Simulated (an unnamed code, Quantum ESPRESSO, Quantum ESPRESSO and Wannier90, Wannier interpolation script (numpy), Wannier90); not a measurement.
**Spin Hall response of Pt**

How well does Pt turn a charge current into a spin current?

Program: Quantum ESPRESSO and Wannier90. Level of theory: PBE, plane waves, spinors with spin–orbit coupling; Wannier interpolation. Results are calculated unless marked as measured.

## 1. Set-up

It takes space group Fm-3m (No. 225, cubic). Conventional cell: a = 3.922 Å, b = 3.922 Å, c = 3.922 Å, α = 90.00°, β = 90.00°, γ = 90.00°. Pt has 12 Pt at 2.77 Å nearest.

The cell is taken from the Crystallography Open Database. 

## 2. The state with spin–orbit coupling

A spin Hall current needs spin–orbit coupling here, so the states are spinors from the start. The run fixes the density and the energy scale for the windows of the Wannier step.

scf.in reads:

```
&control
  calculation = 'scf', prefix = 'w', outdir = './tmp', pseudo_dir = './pseudo'
/
&system
  ibrav = 0, nat = 1, ntyp = 1
  ecutwfc = 71
  occupations = 'smearing', smearing = 'mp', degauss = 0.009996
  nbnd = 29
  noncolin = .true., lspinorb = .true.
/
&electrons
  conv_thr = 1e-09, mixing_beta = 0.4, mixing_mode = 'TF', electron_maxstep = 100
/
CELL_PARAMETERS angstrom
 0.00000000 1.96090000 1.96090000
 1.96090000 0.00000000 1.96090000
 1.96090000 1.96090000 0.00000000
ATOMIC_SPECIES
 Pt 1.0 Pt.upf
ATOMIC_POSITIONS crystal
 Pt 0.00000000 0.00000000 0.00000000
K_POINTS automatic
 9 9 9 0 0 0
```

Command:

```
$ OMP_NUM_THREADS=1 mpirun -n 2 pw.x -nk 2 -in scf.in > scf.out
```

The program printed:

```text
[excerpt: banner, timings and solver notes left out]
Program PWSCF v.7.5 starts
     bravais-lattice index     =            0
     lattice parameter (alat)  =       5.2405  a.u.
     unit-cell volume          =     101.7637 (a.u.)^3
     number of atoms/cell      =            1
     number of atomic types    =            1
     number of electrons       =        18.00
     number of Kohn-Sham states=           29
     kinetic-energy cutoff     =      71.0000  Ry
     charge density cutoff     =     284.0000  Ry
     scf convergence threshold =      1.0E-09
     mixing beta               =       0.4000
     number of iterations used =            8  TF        mixing
     Exchange-correlation= PBE
                           (   1   4   3   4   0   0   0)
     Non magnetic calculation with spin-orbit
     celldm(1)=   5.240459  celldm(2)=   0.000000  celldm(3)=   0.000000
     celldm(4)=   0.000000  celldm(5)=   0.000000  celldm(6)=   0.000000
     crystal axes: (cart. coord. in units of alat)
               a(1) = (   0.000000   0.707107   0.707107 )
               a(2) = (   0.707107   0.000000   0.707107 )
               a(3) = (   0.707107   0.707107   0.000000 )
     reciprocal axes: (cart. coord. in units 2 pi/alat)
               b(1) = ( -0.707107  0.707107  0.707107 )
               b(2) = (  0.707107 -0.707107  0.707107 )
               b(3) = (  0.707107  0.707107 -0.707107 )
     PseudoPot. # 1 for Pt read from file:
     ./pseudo/Pt.upf
     Pseudo is Norm-conserving + core correction, Zval = 18.0
     Generated using ONCVPSP code by D. R. Hamann
     atomic species   valence    mass     pseudopotential
     Pt               18.00     1.00000     Pt( 1.00)
     48 Sym. Ops., with inversion, found
   Cartesian axes
     site n.     atom                  positions (alat units)
         1        Pt     tau(   1) = (   0.0000000   0.0000000   0.0000000  )
     number of k points=    35  Methfessel-Paxton smearing, width (Ry)=  0.0100
                       cart. coord. in units 2pi/alat
        k(    1) = (   0.0000000   0.0000000   0.0000000), wk =   0.0013717
        k(    2) = (   0.0785674   0.0785674  -0.0785674), wk =   0.0109739
        k(    3) = (   0.1571348   0.1571348  -0.1571348), wk =   0.0109739
        k(    4) = (   0.2357023   0.2357023  -0.2357023), wk =   0.0109739
        k(    5) = (   0.3142697   0.3142697  -0.3142697), wk =   0.0109739
        k(    6) = (   0.1571348   0.0000000  -0.0000000), wk =   0.0082305
        k(    7) = (   0.2357023   0.0785674  -0.0785674), wk =   0.0329218
        k(    8) = (   0.3142697   0.1571348  -0.1571348), wk =   0.0329218
[... cut ...]
    23.4309  23.4309  28.6210  28.6210  30.4256  30.4256  35.0940  35.0940
    38.4393  38.4393  44.0236  44.0236  48.9180
          k =-0.0000-0.3143 0.4714 (  1032 PWs)   bands (ev):
   -74.7220 -74.7220 -40.0284 -40.0284 -25.1952 -25.1952 -25.0067 -25.0067
    18.2426  18.2426  18.5502  18.5502  18.8057  18.8057  21.6279  21.6279
    22.7002  22.7002  26.5279  26.5279  33.3894  33.3894  35.1049  35.1049
    39.8283  39.8283  44.7815  44.7815  46.8763
          k =-0.0786-0.5500 0.7071 (  1037 PWs)   bands (ev):
   -74.7167 -74.7167 -40.0446 -40.0446 -25.2378 -25.2378 -25.0432 -25.0432
    16.9902  16.9902  17.3679  17.3679  21.3136  21.3136  22.9720  22.9720
    23.9998  23.9998  27.0940  27.0940  32.2782  32.2782  34.6330  34.6330
    36.2147  36.2147  45.5988  45.5988  46.6254
          k =-0.0000-0.4714 0.6285 (  1022 PWs)   bands (ev):
   -74.7156 -74.7156 -40.0469 -40.0469 -25.2267 -25.2267 -25.0683 -25.0683
    17.3912  17.3912  17.9436  17.9436  20.3896  20.3896  22.2442  22.2442
    23.9574  23.9574  29.6782  29.6782  30.4552  30.4552  33.6120  33.6120
    36.5972  36.5972  45.5068  45.5068  49.4214
          k =-0.0786-0.3928 0.7071 (  1033 PWs)   bands (ev):
   -74.7162 -74.7162 -40.0458 -40.0458 -25.2118 -25.2118 -25.0782 -25.0782
    17.8747  17.8747  18.5176  18.5176  19.2475  19.2475  21.8506  21.8506
    23.9260  23.9260  29.2521  29.2521  31.9293  31.9293  33.0578  33.0578
    36.3904  36.3904  47.1983  47.1983  47.5278
     the Fermi energy is    23.6312 ev
!    total energy              =    -261.62912023 Ry
     estimated scf accuracy    <          9.3E-11 Ry
     smearing contrib. (-TS)   =       0.00010313 Ry
     internal energy E=F+TS    =    -261.62922336 Ry
     The total energy is F=E-TS. E is the sum of the following terms:
     one-electron contribution =     -51.50045362 Ry
     hartree contribution      =      38.02956519 Ry
     xc contribution           =     -47.71714312 Ry
     ewald contribution        =    -200.44119181 Ry
     convergence has been achieved in   9 iterations
     XML data file, charge density, pseudopotentials, collected wavefunctions
     Called by init_run:
     Called by electrons:
     Called by c_bands:
     Called by *egterg:
     Called by h_psi:
                                        0.00s GPU  (     608 calls)
     General routines
     Parallel routines
=------------------------------------------------------------------------------=
   JOB DONE.
=------------------------------------------------------------------------------=
=------------------------------------------------------------------------------=
   JOB DONE.
=------------------------------------------------------------------------------=
```

Run time: 20 s. Hardware: 2 MPI ranks of Arm Neoverse V1, shared host; 41 s of CPU time.

This step gave:

- Fermi energy: 23.63 eV

The run, held to time reversal, converged; its Fermi energy lies at 23.63 eV on this program's zero.

## 3. States along a path

A path that lies mostly off the mesh serves as the test of the interpolation.

bands.in reads:

```
&control
  calculation = 'bands', prefix = 'w', outdir = './tmp', pseudo_dir = './pseudo', verbosity = 'low'
/
&system
  ibrav = 0, nat = 1, ntyp = 1
  ecutwfc = 71
  occupations = 'smearing', smearing = 'mp', degauss = 0.009996
  nbnd = 29
  noncolin = .true., lspinorb = .true.
/
&electrons
  conv_thr = 1e-09, mixing_beta = 0.4, mixing_mode = 'TF', electron_maxstep = 100, diago_full_acc = .true.
/
CELL_PARAMETERS angstrom
 0.00000000 1.96090000 1.96090000
 1.96090000 0.00000000 1.96090000
 1.96090000 1.96090000 0.00000000
ATOMIC_SPECIES
 Pt 1.0 Pt.upf
ATOMIC_POSITIONS crystal
 Pt 0.00000000 0.00000000 0.00000000
K_POINTS crystal_b
6
 0.00000000 0.00000000 0.00000000 10
 0.50000000 0.00000000 0.50000000 10
 0.62500000 0.25000000 0.62500000 10
 0.37500000 0.37500000 0.75000000 10
 0.00000000 0.00000000 0.00000000 10
 0.50000000 0.50000000 0.50000000 10
```

Command:

```
$ OMP_NUM_THREADS=1 mpirun -n 2 pw.x -nk 2 -in bands.in > bands.out
```

The program printed:

```text
[excerpt: banner, timings and solver notes left out]
[banner, memory and clock lines left out]
     bravais-lattice index     =            0
     lattice parameter (alat)  =       5.2405  a.u.
     unit-cell volume          =     101.7637 (a.u.)^3
     number of atoms/cell      =            1
     number of atomic types    =            1
     number of electrons       =        18.00
     number of Kohn-Sham states=           29
     kinetic-energy cutoff     =      71.0000  Ry
     charge density cutoff     =     284.0000  Ry
     Exchange-correlation= PBE
[...]
23.3476  23.3476  23.9289  23.9289  30.1116  30.1116  37.8635  37.8635
    42.0142  42.0142  43.3536  43.3536  51.2051
          k = 0.3536 0.3536 0.3536 (  1056 PWs)   bands (ev):
   -74.7268 -74.7268 -40.0157 -40.0157 -25.2420 -25.2420 -24.8879 -24.8879
    16.2212  16.2212  19.1879  19.1879  20.1895  20.1895  22.9790  22.9790
    23.3676  23.3676  24.0207  24.0207  29.5373  29.5373  37.7526  37.7526
    41.7776  41.7776  43.1145  43.1145  51.4856
     XML data file, pseudopotentials, collected wavefunctions
                                        0.00s GPU  (     844 calls)
                                        0.00s GPU  (     844 calls)
```

Elapsed: 18 s, on 2 MPI ranks; 36 s of CPU time.

## 4. States on the Wannier mesh

This interface needs every point of a uniform mesh, without symmetry, and many empty states for the outer window.

nscf.in reads:

```
&control
  calculation = 'nscf', prefix = 'w', outdir = './tmp', pseudo_dir = './pseudo', verbosity = 'low'
/
&system
  ibrav = 0, nat = 1, ntyp = 1
  ecutwfc = 71
  occupations = 'smearing', smearing = 'mp', degauss = 0.009996
  nbnd = 46
  noncolin = .true., lspinorb = .true.
  nosym = .true., noinv = .true.
/
&electrons
  conv_thr = 1e-09, mixing_beta = 0.4, mixing_mode = 'TF', electron_maxstep = 100, diago_full_acc = .true.
/
CELL_PARAMETERS angstrom
 0.00000000 1.96090000 1.96090000
 1.96090000 0.00000000 1.96090000
 1.96090000 1.96090000 0.00000000
ATOMIC_SPECIES
 Pt 1.0 Pt.upf
ATOMIC_POSITIONS crystal
 Pt 0.00000000 0.00000000 0.00000000
K_POINTS crystal
216
 0.0000000000 0.0000000000 0.0000000000 0.00462963
 0.0000000000 0.0000000000 0.1666666667 0.00462963
 0.0000000000 0.0000000000 0.3333333333 0.00462963
 ... (the rest of the uniform mesh)
```

Command:

```
$ OMP_NUM_THREADS=1 mpirun -n 2 pw.x -nk 2 -in nscf.in > nscf.out
```

The program printed:

```text
[excerpt: banner, timings and solver notes left out]
[banner, memory and clock lines left out]
     bravais-lattice index     =            0
     lattice parameter (alat)  =       5.2405  a.u.
     unit-cell volume          =     101.7637 (a.u.)^3
     number of atoms/cell      =            1
     number of atomic types    =            1
     number of electrons       =        18.00
     number of Kohn-Sham states=           46
     kinetic-energy cutoff     =      71.0000  Ry
     charge density cutoff     =     284.0000  Ry
[...]
Dense  grid:     8291 G-vectors     FFT dimensions: (  30,  30,  30)
     The potential is recalculated from file :
     ./tmp/w.save/charge-density
     Starting wfcs are   20 randomized atomic wfcs +   26 random wfcs
     Band Structure Calculation
     End of band structure calculation
     Number of k-points >= 100: set verbosity='high' to print the bands.
     the Fermi energy is    23.6423 ev
     (compare with:    23.6312 eV, computed in scf)
     XML data file, pseudopotentials, collected wavefunctions
                                        0.00s GPU  (    3603 calls)
                                        0.00s GPU  (    3603 calls)
```

It took 2.3 min on 2 MPI ranks.

## 5. Overlaps, projections and spin matrices

Overlaps between neighbouring points give spreads and the position operator; the spin matrices serve the spin current.

pw2wan.in reads:

```
&inputpp
  outdir = './tmp', prefix = 'w', seedname = 'w'
  write_mmn = .true., write_amn = .true., write_spn = .true., spn_formatted = .true.
/
```

Command:

```
$ OMP_NUM_THREADS=1 mpirun -n 2 pw2wannier90.x -in pw2wan.in > pw2wannier90.out
```

The program printed:

```text
[excerpt: banner, timings and solver notes left out]
[banner, memory and clock lines left out]
     Reading nscf_save data
     ./tmp/w.save/
     IMPORTANT: XC functional enforced from input :
     Exchange-correlation= PBE
                           (   1   4   3   4   0   0   0)
     Any further DFT definition will be discarded
     Please, verify this is what you really want
     Reading collected, re-writing distributed wavefunctions
      Spin CASE ( non-collinear )
  Wannier mode is: standalone
  -----------------
  *** Reading nnkp
  -----------------
[...]
0.000000    0.000000    0.000000  1  1  1    1.000000
[... cut ...]
  *** Compute  A projections
  Number of local k points =      216
  AMN calculated
  ---------------
  *** Compute  M
  ---------------
  Number of local k points =      216
  MMN calculated
  ------------------
  *** Compute  Spin
  ------------------
  Number of local k points =      216
  SPIN calculated
  *** Orbital terms are not computed
  *** SHC terms are not computed
  ----------------
  *** Write bands
  ----------------
  *** Plot info is not printed
  *** Parity info is not printed
  ------------
  *** Stop pp
  ------------
     Internal routines:
     Internal routines:
```

The job ended after 36 s (2 MPI ranks; 72 s of CPU time).

## 6. Wannier90

The subspace is chosen for smoothness across the zone with the frozen states kept; with no localisation steps the functions are the projections of the trial orbitals on that subspace.

w.win reads:

```
num_wann = 18
num_bands = 38
exclude_bands = 1-8
dis_win_max = 64.78
dis_froz_max = 26.63
dis_num_iter = 100
dis_conv_tol = 1e-7
dis_mix_ratio = 0.8
num_iter = 0
conv_tol = 1e-6
conv_window = 4
num_print_cycles = 50
guiding_centres = true
spinors = true
spn_formatted = true
write_u_matrices = true
begin projections
f=0.000000,0.000000,0.000000:s;p;d
end projections
begin unit_cell_cart
ang
 0.00000000 1.96090000 1.96090000
 1.96090000 0.00000000 1.96090000
 1.96090000 1.96090000 0.00000000
end unit_cell_cart
begin atoms_frac
Pt 0.00000000 0.00000000 0.00000000
end atoms_frac
mp_grid = 6 6 6
begin kpoints
 0.0000000000 0.0000000000 0.0000000000
 0.0000000000 0.0000000000 0.1666666667
 0.0000000000 0.0000000000 0.3333333333
 ... (the rest of the uniform mesh)
end kpoints
```

Command:

```
$ OMP_NUM_THREADS=1 mpirun -n 2 wannier90.x w > wannier90.out
```

The program printed:

```text
[excerpt: banners, tables of k-points and intermediate centres left out]
                                    SYSTEM
                                    ------
                              Lattice Vectors (Ang)
                    a_1     0.000000   1.960900   1.960900
                    a_2     1.960900   0.000000   1.960900
                    a_3     1.960900   1.960900   0.000000
                   Unit Cell Volume:      15.07983  (Ang^3)
                        Reciprocal-Space Vectors (Ang^-1)
                    b_1    -1.602118   1.602118   1.602118
                    b_2     1.602118  -1.602118   1.602118
                    b_3     1.602118   1.602118  -1.602118
 *----------------------------------------------------------------------------*
 |   Site       Fractional Coordinate          Cartesian Coordinate (Ang)     |
 +----------------------------------------------------------------------------+
 | pt   1   0.00000   0.00000   0.00000   |    0.00000   0.00000   0.00000    |
 *----------------------------------------------------------------------------*
                                ------------
                                K-POINT GRID
                                ------------
             Grid size =  6 x  6 x  6      Total points =  216
 *---------------------------------- MAIN ------------------------------------*
 |  Number of Wannier Functions               :                18             |
 |  Number of Objective Wannier Functions     :                18             |
 |  Number of input Bloch states              :                38             |
 |  Output verbosity (1=low, 5=high)          :                 1             |
[... cut ...]
 |  Iter     Omega_I(i-1)      Omega_I(i)      Delta (frac.)    Time   |<-- DIS
 +---------------------------------------------------------------------+<-- DIS
[... further iterations ...]
             <<<      Delta < 1.000E-07  over  3 iterations     >>>
             <<< Disentanglement convergence criteria satisfied >>>
        Final Omega_I    14.10033173 (Ang^2)
 +----------------------------------------------------------------------------+
 Writing checkpoint file w.chk... done
 *------------------------------- WANNIERISE ---------------------------------*
[... further iterations ...]
 | Iter  Delta Spread     RMS Gradient      Spread (Ang^2)  |<-- CONV
 +--------------------------------------------------------------------+<-- CONV
 Initial State
      0     0.243E+02     0.0000000000       24.2619652370  <-- CONV
 Final State
  WF centre and spread    1  (  0.000000, -0.000000, -0.000000 )     1.85268995
  WF centre and spread    2  ( -0.000000, -0.000000,  0.000000 )     1.85268994
  WF centre and spread    3  ( -0.000000,  0.000000,  0.000000 )     2.05634597
  WF centre and spread    4  (  0.000000,  0.000000, -0.000000 )     2.05634597
  WF centre and spread    5  (  0.000000, -0.000000,  0.000000 )     2.05640105
  WF centre and spread    6  ( -0.000000, -0.000000,  0.000000 )     2.05640105
  WF centre and spread    7  (  0.000000, -0.000000, -0.000000 )     2.05640105
  WF centre and spread    8  ( -0.000000,  0.000000, -0.000000 )     2.05640105
  WF centre and spread    9  ( -0.000000,  0.000000,  0.000000 )     0.83683837
  WF centre and spread   10  ( -0.000000, -0.000000, -0.000000 )     0.83683837
  WF centre and spread   11  ( -0.000000,  0.000000,  0.000000 )     0.81182240
  WF centre and spread   12  (  0.000000,  0.000000,  0.000000 )     0.81182240
  WF centre and spread   13  (  0.000000,  0.000000, -0.000000 )     0.81182240
  WF centre and spread   14  (  0.000000,  0.000000, -0.000000 )     0.81182240
  WF centre and spread   15  ( -0.000000,  0.000000, -0.000000 )     0.83683884
  WF centre and spread   16  ( -0.000000, -0.000000, -0.000000 )     0.83683884
  WF centre and spread   17  (  0.000000, -0.000000,  0.000000 )     0.81182259
  WF centre and spread   18  ( -0.000000, -0.000000,  0.000000 )     0.81182259
  Sum of centres and spreads (  0.000000, -0.000000, -0.000000 )    24.26196524
         Spreads (Ang^2)       Omega I      =    14.100331734
        ================       Omega D      =     0.001628294
                               Omega OD     =    10.160005209
    Final Spread (Ang^2)       Omega Total  =    24.261965237
 Writing checkpoint file w.chk... done
 *---------------------------------------------------------------------------*
 |                               PLOTTING                                    |
 *---------------------------------------------------------------------------*
 All done: wannier90 exiting
```

This step gave:

* gauge-invariant spread: 14.10 Å²
* diagonal spread: 0.001628 Å²
* off-diagonal spread: 10.16 Å²
* total spread: 24.26 Å²

(Part 1 of 2 ends here.)

[Logs and program files are shortened in this print: banners, set-up blocks, solver, clock and traceback lines can be left out without a mark of their own.]

[Logs are printed without paths, hosts, clocks, repeated set-up lines and the standing remarks that a program may print on its own settings, such as how far it seeks lower states.]

[Hosts, paths, dates, database ids (printed as entryN), source tags and the programs' standing remarks are cut or masked in the printed files.]

[Where a cell is said to come from a database of computed structures, the database is the Materials Project.]

[Lattice constants of own cells that a recipe calls measured were typed without a cited source.]
